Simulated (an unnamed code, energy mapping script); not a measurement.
# CuH2O2 monolayer: J from the energies of magnetic orders, part 3 of 3

How strongly do the moments of CuH2O2 monolayer couple under LDA+U (1.5 eV)? The plan is to run several orders and fit a Heisenberg model.

LDA with U = 1.5 eV on Cu d, ortho-atomic projectors; plane waves, U on orthogonalised atomic orbitals unless named otherwise, collinear spin, no spin–orbit coupling.

So far. Step 6 (Order 3: compensated +−−+, cell A of 20 atoms): The run ends antiferromagnetic, 7.58 meV a magnetic atom above the parallel order of its cell. Step 7 (Run 4 (uncompensated +++−; cell A, 20 atoms)): The run ends ferrimagnetic, 4.77 meV a magnetic atom above the parallel order of its cell.

**8. Run 5 (parallel; cell B, 10 atoms)**

The parallel order again, as the reference for this cell.

File input.yaml:

```yaml
crystal:
  lattice:
    - [5.243995, 0.0, 0.0]
    - [-0.142648, 2.953667, 0.0]
    - [0.0, 0.0, 20.212658]
  atoms:
    - { symbol: Cu, position: [0.715393, 0.4573685, 0.459876], spin: 1.0 }
    - { symbol: O, position: [0.738151, 0.974483, 0.393905] }
    - { symbol: O, position: [0.788375, 0.945907, 0.522977] }
    - { symbol: O, position: [0.288375, 0.445907, 0.477023] }
    - { symbol: Cu, position: [0.215393, 0.9573685, 0.540124], spin: 1.0 }
    - { symbol: H, position: [0.195528, 0.399879, 0.43547] }
    - { symbol: O, position: [0.238151, 0.474483, 0.606095] }
    - { symbol: H, position: [0.071031, 0.463377, 0.628945] }
    - { symbol: H, position: [0.695528, 0.899879, 0.56453] }
    - { symbol: H, position: [0.571031, 0.963377, 0.371055] }
magnetization:
  spin_polarized: true
kpoints:
  mp_grid: { grid: [5, 9, 1] }
hamiltonian:
  xc: lda
  hubbard:
    sites:
      - { species: Cu, l: d, u_eff: 1.5 }
      - { site: 0, l: d, u_eff: 1.5, starting_ns: [{ spin: up, occupation_matrix: cu1_major }, { spin: down, occupation_matrix: cu1_minor }] }
      - { site: 4, l: d, u_eff: 1.5, starting_ns: [{ spin: up, occupation_matrix: cu5_major }, { spin: down, occupation_matrix: cu5_minor }] }
    projectors: ortho-atomic
    occupation_matrices:
      cu1_major:
        matrix:
          - [0.995, 0.001, 0.001, 0.004, 0.0]
          - [0.001, 0.997, 0.0, -0.002, 0.0]
          - [0.001, 0.0, 0.993, -0.002, 0.0]
          - [0.004, -0.002, -0.002, 0.987, -0.001]
          - [0.0, 0.0, 0.0, -0.001, 0.997]
      cu1_minor:
        matrix:
          - [0.992, -0.001, 0.019, 0.008, -0.001]
          - [-0.001, 0.995, 0.017, -0.002, -0.001]
          - [0.019, 0.017, 0.46, -0.019, 0.042]
          - [0.008, -0.002, -0.019, 0.979, 0.0]
          - [-0.001, -0.001, 0.042, 0.0, 0.993]
      cu5_major:
        matrix:
          - [0.995, -0.001, -0.001, 0.004, 0.0]
          - [-0.001, 0.997, 0.0, 0.002, 0.0]
          - [-0.001, 0.0, 0.993, 0.002, 0.0]
          - [0.004, 0.002, 0.002, 0.987, -0.001]
          - [0.0, 0.0, 0.0, -0.001, 0.997]
      cu5_minor:
        matrix:
          - [0.992, 0.001, -0.019, 0.008, -0.001]
          - [0.001, 0.995, 0.017, 0.002, 0.001]
          - [-0.019, 0.017, 0.46, 0.019, -0.042]
          - [0.008, 0.002, 0.019, 0.979, 0.0]
          - [-0.001, 0.001, -0.042, 0.0, 0.993]
scf:
  occupations: { method: fermi_dirac, width: 0.05 }
output:
  eigenvalues: true
```

Command:

```console
$ dft run input.yaml --threads 4 --pin off --max-ram 8192MiB --backend cpu --events-out ev --progress --plain --runs-dir out
```

Numbers of over 12 decimals in the logs are rounded to 6 here.

What it wrote:

```text
[...]
Crystal: 10 atoms, lattice volume = 313.074 Å³
Basis set: ecut = 420 eV, 6069 PW (Γ)
Bands: 44, of which v1, the nominal top of the filled ones, is band 33 counted from 1 (32 counted from 0)
Symmetry: 2 space group operations
[...]
k-points: 23 of 45 (time reversal used)
[...]
Starting moments: Σ|m| = 2 μB on 2 of 10 sites
[...]
k-point 1 ↑: bands = [... 29 lower, -4.0703, -3.7604, -3.4146, -2.5067, -2.4863, 0.2518, 1.1900, 2.8665, ... 7 higher]
  k-point 2 ↑: bands = [... 29 lower, -4.1903, -4.0263, -3.5650, -2.8822, -2.8097, 1.0910, 1.8147, 3.4525, ... 7 higher]
  k-point 22 ↓: bands = [... 29 lower, -3.7525, -2.8437, -2.6782, -1.2510, -1.2244, 1.3739, 1.9662, 2.8927, ... 7 higher]
Occupation matrices written to <dir>
[key lines of the parts left out:]
SCF converged after 21 iterations
Magnetization: 1.9989 μB (33.9994 up, 32.0006 down)
Free energy (F): -15390.851735 eV
Fermi energy:    -1.943008 eV
```

Elapsed: 42 s, on 4 threads of Arm Neoverse V1, shared host; peak memory 0.92 GiB; 2.7 min of CPU time.

The run ends ferromagnetic. For each magnetic atom its energy differs from the parallel run of the first cell by 0.03 meV, an error that one common reference would have brought in.

**9. Run 6 (compensated +−; cell B, 10 atoms)**

This order reverses 0 of the 2 neighbours at 2.96 Å, 2 of the 2 neighbours at 3.36 Å and 2 of the 2 neighbours at 3.47 Å, counted for an average magnetic atom.

Changes to input.yaml since step 8:

```diff
@@ -10,3 +10,3 @@
     - { symbol: O, position: [0.288375, 0.445907, 0.477023] }
-    - { symbol: Cu, position: [0.215393, 0.9573685, 0.540124], spin: 1.0 }
+    - { symbol: Cu, position: [0.215393, 0.9573685, 0.540124], spin: -1.0 }
     - { symbol: H, position: [0.195528, 0.399879, 0.43547] }
@@ -26,3 +26,3 @@
       - { site: 0, l: d, u_eff: 1.5, starting_ns: [{ spin: up, occupation_matrix: cu1_major }, { spin: down, occupation_matrix: cu1_minor }] }
-      - { site: 4, l: d, u_eff: 1.5, starting_ns: [{ spin: up, occupation_matrix: cu5_major }, { spin: down, occupation_matrix: cu5_minor }] }
+      - { site: 4, l: d, u_eff: 1.5, starting_ns: [{ spin: up, occupation_matrix: cu5_minor }, { spin: down, occupation_matrix: cu5_major }] }
     projectors: ortho-atomic
```

What it wrote:

```text
[...]
Crystal: 10 atoms, lattice volume = 313.074 Å³
Basis set: ecut = 420 eV, 6069 PW (Γ)
Bands: 44, of which v1, the nominal top of the filled ones, is band 33 counted from 1 (32 counted from 0)
Symmetry: 1 space group operations
[...]
k-points: 23 of 45 (time reversal used)
[...]
Starting moments: Σ|m| = 2 μB on 2 of 10 sites
[...]
k-point 1 ↑: bands = [... 29 lower, -3.7916, -3.5052, -3.1957, -2.4834, -1.2668, 0.3142, 1.2424, 2.8950, ... 7 higher]
  k-point 2 ↑: bands = [... 29 lower, -3.8713, -3.7329, -3.3487, -2.8026, -1.5754, 1.1525, 1.8731, 3.4879, ... 7 higher]
  k-point 22 ↓: bands = [... 29 lower, -3.8246, -3.0987, -2.8530, -2.4533, -1.2469, 1.3248, 1.9211, 2.8481, ... 7 higher]
Occupation matrices written to <dir>
[key lines of the parts left out:]
SCF converged after 22 iterations
Magnetization: 0.0000 μB (33.0000 up, 33.0000 down)
Free energy (F): -15390.842121 eV
Fermi energy:    -1.942586 eV
```

Elapsed: 44 s, on 4 threads; peak memory 0.93 GiB; 2.9 min of CPU time.

The run ends antiferromagnetic, 4.81 meV a magnetic atom above the parallel order of its cell.

**10. From energies to couplings**

Each energy difference is a sum of couplings weighted by the pairs that the order reverses. A few near shells are fitted to the differences by least squares. Energies are those extrapolated to zero occupation width, not the free energies F.

The orders side by side; each is measured from the parallel order in the same cell and on the same mesh:

```tsv
order	atoms	energy (meV a magnetic atom)	moments (μB)	moments kept as typed	opposed neighbours at 2.96, 3.36, 3.47 Å
parallel in cell A	20	0.00	0.60	yes	0, 0, 0
compensated +−+− in cell A	20	6.67	0.59	yes	2, 2, 0
compensated +−−+ in cell A	20	7.58	0.59	yes	2, 0, 2
uncompensated +++− in cell A	20	4.77	0.58 to 0.60	yes	1, 1, 1
parallel in cell B	10	0.00	0.60	yes	0, 0, 0
compensated +− in cell B	10	4.81	0.59	yes	0, 2, 2
```

Couplings from the energies, with E = −Σ J e·e over ordered pairs:

```tsv
pair	distance (Å)	neighbours	J (meV)
Cu–Cu	2.96	2	1.18
Cu–Cu	3.36	2	0.488
Cu–Cu	3.47	2	0.715
```

Limits of this fit: near shells that these orders cannot separate enter the values.

**11. Summary of results**

```
lowest order tried                                              : parallel
largest fitted value (a combination of shells), Cu–Cu at 2.96 Å : 1.18 meV
```

What this shows: Of the orders tried, CuH2O2 monolayer prefers parallel moments under LDA+U (1.5 eV). The largest fitted coupling is the Cu–Cu pair at 2.96 Å, ferromagnetic at 1.2 meV, across a ligand at about 96°. A ferromagnetic sign on a path near 90° is what the Goodenough–Kanamori rules expect, though these runs do not test the mechanism. The orders also reverse pairs at 5.24, 5.30 and 5.50 Å, which are not fitted, so the fitted values hold their part too. No fitted order reverses the pairs at 5.89 Å, so their coupling is unknown and is set to zero in the model. The 4 differences hold only 3 independent equations for a pair model, so the fit of 3 couplings has none to spare and its small miss tests the pair form alone. In the fitted orders moments change by up to 3.5 % against the parallel run of the same cell, so their size stays put. With a near shell that the orders cannot separate, no temperature is given.

[Logs and program files are shortened in this print: banners, set-up blocks, solver, clock and traceback lines can be left out without a mark of their own.]

[Logs are printed without paths, hosts, clocks, repeated set-up lines and the standing remarks that a program may print on its own settings, such as how far it seeks lower states.]

[Hosts, paths, dates, database ids (printed as entryN), source tags and the programs' standing remarks are cut or masked in the printed files.]

[Where a cell is said to come from a database of computed structures, the database is the Materials Project.]
